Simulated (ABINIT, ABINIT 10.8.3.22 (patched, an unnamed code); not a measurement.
# Quasiparticle gap of Ca2Si (Fm-3m) in ABINIT

How does a plane-wave GW calculation on Ca2Si (Fm-3m) run from the first input to the gap?

Calculated with ABINIT 10.8.3.22 (patched build); LDA and many-body steps on it, plane waves.

Most raw output is cut from this account.

## (1) Set-up

It takes space group Fm-3m (No. 225, cubic). Conventional cell: a = 7.170 Å, b = 7.170 Å, c = 7.170 Å, α = 90.00°, β = 90.00°, γ = 90.00°. Ca has 4 Si at 3.10 Å nearest. Si has 8 Ca at 3.10 Å nearest. Farther neighbours are not listed.

The cell and positions are those that the Materials Project relaxed with its own functionals (PBE, PBE+U or r2SCAN), kept fixed.

## (2) Ground state

This step: ABINIT 10.8.3.22 (patched build); DFT, LDA, plane waves, norm-conserving pseudopotentials.

The ground-state density comes first.

run.abi

```
acell 3*1.0 Angstrom
rprim 
  -0.000000000000 3.585232820000 3.585232820000
  3.585232820000 -0.000000000000 3.585232820000
  3.585232820000 3.585232820000 -0.000000000000
ntypat 2
znucl 20 14
natom 3
typat 1 1 2
xred 
  0.750000000000 0.750000000000 0.750000000000
  0.250000000000 0.250000000000 0.250000000000
  0.000000000000 0.000000000000 0.000000000000
pp_dirpath "pseudos"
pseudos "Ca.upf, Si.upf"
ecut 30
ngkpt 6 6 6
nshiftk 1
shiftk 0 0 0
kptopt 1
chksymbreak 0
nband 17
occopt 1
tolvrs 1e-10
nstep 60
prtwf 0
optforces 0
optstress 0
indata_prefix "in"
outdata_prefix "out"
tmpdata_prefix "tmp"
```

Launch:

```
$ abinit run.abi > log
```

It took 52 s on 1 MPI rank of Arm Neoverse V1, shared host; peak memory 0.1 GiB.

Numbers from this step:

| Item | Value |
| --- | --- |
| total energy | -2222.1438 eV |
| gap | 0.5089 eV |
| k of the valence top | 0.5, 0.5, 0 |
| k of the conduction bottom | 0.5, 0.5, 0 |
| least direct gap | 0.5089 eV |

The gap is direct, at (0.500, 0.500, 0.000).

## (3) Empty states on the mesh, 2×2×2 mesh, 177 bands

The sums over transitions need many empty states on a uniform mesh; this step solves for them.

Changes to run.abi since step 2:

```diff
@@ -16,3 +16,3 @@
 ecut 30
-ngkpt 6 6 6
+ngkpt 2 2 2
 nshiftk 1
@@ -21,9 +21,10 @@
 chksymbreak 0
-nband 17
-occopt 1
-tolvrs 1e-10
+iscf -2
+irdden 1
+istwfk *1
+nband 177
+nbdbuf 16
+tolwfr 1e-09
 nstep 60
-prtwf 0
-optforces 0
-optstress 0
+prtvol 0
 indata_prefix "in"
```

Launch:

```
$ abinit run.abi > log
```

Run time: 91 s. Hardware: 1 MPI rank; peak memory 0.11 GiB.

Numbers from this step:

```yaml
gap: 0.5089 eV
k_of_the_valence_top: 0.5, 0.5, 0
k_of_the_conduction_bottom: 0.5, 0.5, 0
least_direct_gap: 0.5089 eV
k_points_computed: 3
lowest_point_of_the_top_converged_band_above_the_valence_top: 69.7695 eV
```

On this mesh the gap is 0.509 eV.

## (4) Screening, 2×2×2 mesh, 161 bands, screening to 176.9 eV

The RPA dielectric matrix is built and inverted for each q.

This step: RPA screening on LDA, plane waves, norm-conserving pseudopotentials.

Changes to run.abi since step 3:

```diff
@@ -21,10 +21,11 @@
 chksymbreak 0
-iscf -2
-irdden 1
 istwfk *1
-nband 177
-nbdbuf 16
-tolwfr 1e-09
-nstep 60
-prtvol 0
+occopt 1
+irdwfk 1
+optdriver 3
+nband 161
+ecuteps 6.5
+inclvkb 2
+awtr 1
+symchi 1
 indata_prefix "in"
```

Launch:

```
$ abinit run.abi > log
```

The job ended after 37 s (1 MPI rank; peak memory 0.48 GiB).

This step gave:

```
ε∞ with local fields, on this mesh, along the program's q direction : 68.38
the same without local fields                                       : 90.41
plasma frequency                                                    : 18.95 eV
plane waves in the screening matrix                                 : 531
```

Local fields lower ε∞ by 24 %. On a Γ-centred mesh this coarse the value itself is usually too large, while a short band sum pulls it down.

## (5) Self-energy, 2×2×2 mesh, 161 bands, screening to 176.9 eV

The self-energy is evaluated for the states that the input lists, and the levels follow from it, in one-shot runs by the linearised quasiparticle equation.

This step: G0W0 on LDA, plane waves, norm-conserving pseudopotentials.

Changes to run.abi since step 4:

```diff
@@ -24,8 +24,17 @@
 irdwfk 1
-optdriver 3
+optdriver 4
 nband 161
+gwcalctyp 0
+ecutsigx 30
+symsigma 1
+nkptgw 2
+kptgw 
+  0.5000000000 0.5000000000 0.0000000000
+  0.0000000000 0.0000000000 0.0000000000
+bdgw 
+  11 14
+  10 15
 ecuteps 6.5
-inclvkb 2
-awtr 1
-symchi 1
+irdscr 1
+ppmodel 1
 indata_prefix "in"
```

Launch:

```
$ abinit run.abi > log
```

The job ended after 74 s (1 MPI rank; peak memory 0.53 GiB).

Numbers from this step:

| Quantity | Value |
| --- | --- |
| G0W0 gap on the points computed | 1.176 eV |
| starting gap on the mesh | 0.5089 eV |
| k of the valence top | 0.5, 0.5, 0 |
| k of the conduction bottom | 0.5, 0.5, 0 |
| Z at the valence top | 0.749 |
| Z at the conduction bottom | 0.772 |
| least direct G0W0 gap on the computed points | 1.176 eV |

The gap on the mesh goes from 0.51 eV to 1.18 eV, a correction of +0.67 eV.

Limits: finite bands, cutoff and mesh; coarse k mesh. v1 is the top filled band, c1 the lowest empty one. The levels before and after the correction (eV, zero at the valence-band top of each column):

```csv
,conduction bottom,valence top
Kohn-Sham,0.51,0.00
G0W0,1.18,0.00
```

```csv
,level,energy (eV)
Kohn-Sham,(0.5 0.5 0) v2-v1,0.000
Kohn-Sham,(0.5 0.5 0) c1,0.509
Kohn-Sham,(0.5 0.5 0) c2,1.565
G0W0,(0.5 0.5 0) v2-v1,0.000
G0W0,(0.5 0.5 0) c1,1.176
G0W0,(0.5 0.5 0) c2,2.696
```

## (6) Where the time went

Times are wall times on 1 MPI rank of Arm Neoverse V1, shared host, good to a factor of about two.

```csv
step,time,share,memory (GiB)
ground state,52 s,20 %,0.1
empty states on the mesh,91 s,36 %,0.11
screening,37 s,15 %,0.48
self-energy,74 s,29 %,0.53
```

## (7) Outcome

| Quantity | Value |
| --- | --- |
| LDA gap | 0.51 eV, direct |
| G0W0 gap on the mesh | 1.18 eV |
| GW settings | 2×2×2 mesh, 161 bands, screening to 176.9 eV, Godby-Needs plasmon pole |
| known limits | not at the basis limit; mesh may overstate the screening; coarse k mesh |

G0W0 moves the gap on the mesh from 0.51 eV to 1.18 eV (+0.67 eV), with Z of 0.75 and 0.77 at the edges. Local fields lower the RPA ε∞ on this mesh from 90.41 to 68.38; a Γ-centred mesh this coarse tends to raise both, most where the direct gap is narrow, while a short band sum lowers them. Only 2 of the mesh's irreducible points were corrected, so a valley elsewhere could overtake. Bands and cutoff are finite, so the gap is not at the basis limit. The miss can reach some tenths of an eV and take either sign; the mesh is an error of its own. In the G0W0 run levels were corrected at 2 k points alone, so a gap called «on the mesh» is the least over those, and an edge elsewhere would be missed. The 2×2×2 mesh is coarse for this cell, which bears on the long-range parts of exchange and screening. The RPA ε∞ on this mesh reaches over 25; with a narrow direct gap a coarse mesh can overstate it, and the correction is then too small.

[Paths, hosts, dates, memory and timing lines, banners, echoed tables and standing remarks are left out of the program output.]

[Logs are printed without paths, hosts, clocks, repeated set-up lines and the standing remarks that a program may print on its own settings, such as how far it seeks lower states.]

[Runs of the session that timed out or met a known fault of the program may be left out.]

[Hosts, paths, dates, database ids (printed as entryN), source tags and the programs' standing remarks are cut or masked in the printed files.]

[G0W0 gaps are taken among the corrected bands and points alone; a level outside them can change the order at an edge.]

[Where the unnamed code stands beside ABINIT at settings called matched, ABINIT's density can come from a denser mesh and the files from another edition; pairs whose starting gaps differed by over 0.03 eV were left out, so agreement reads better than it is.]
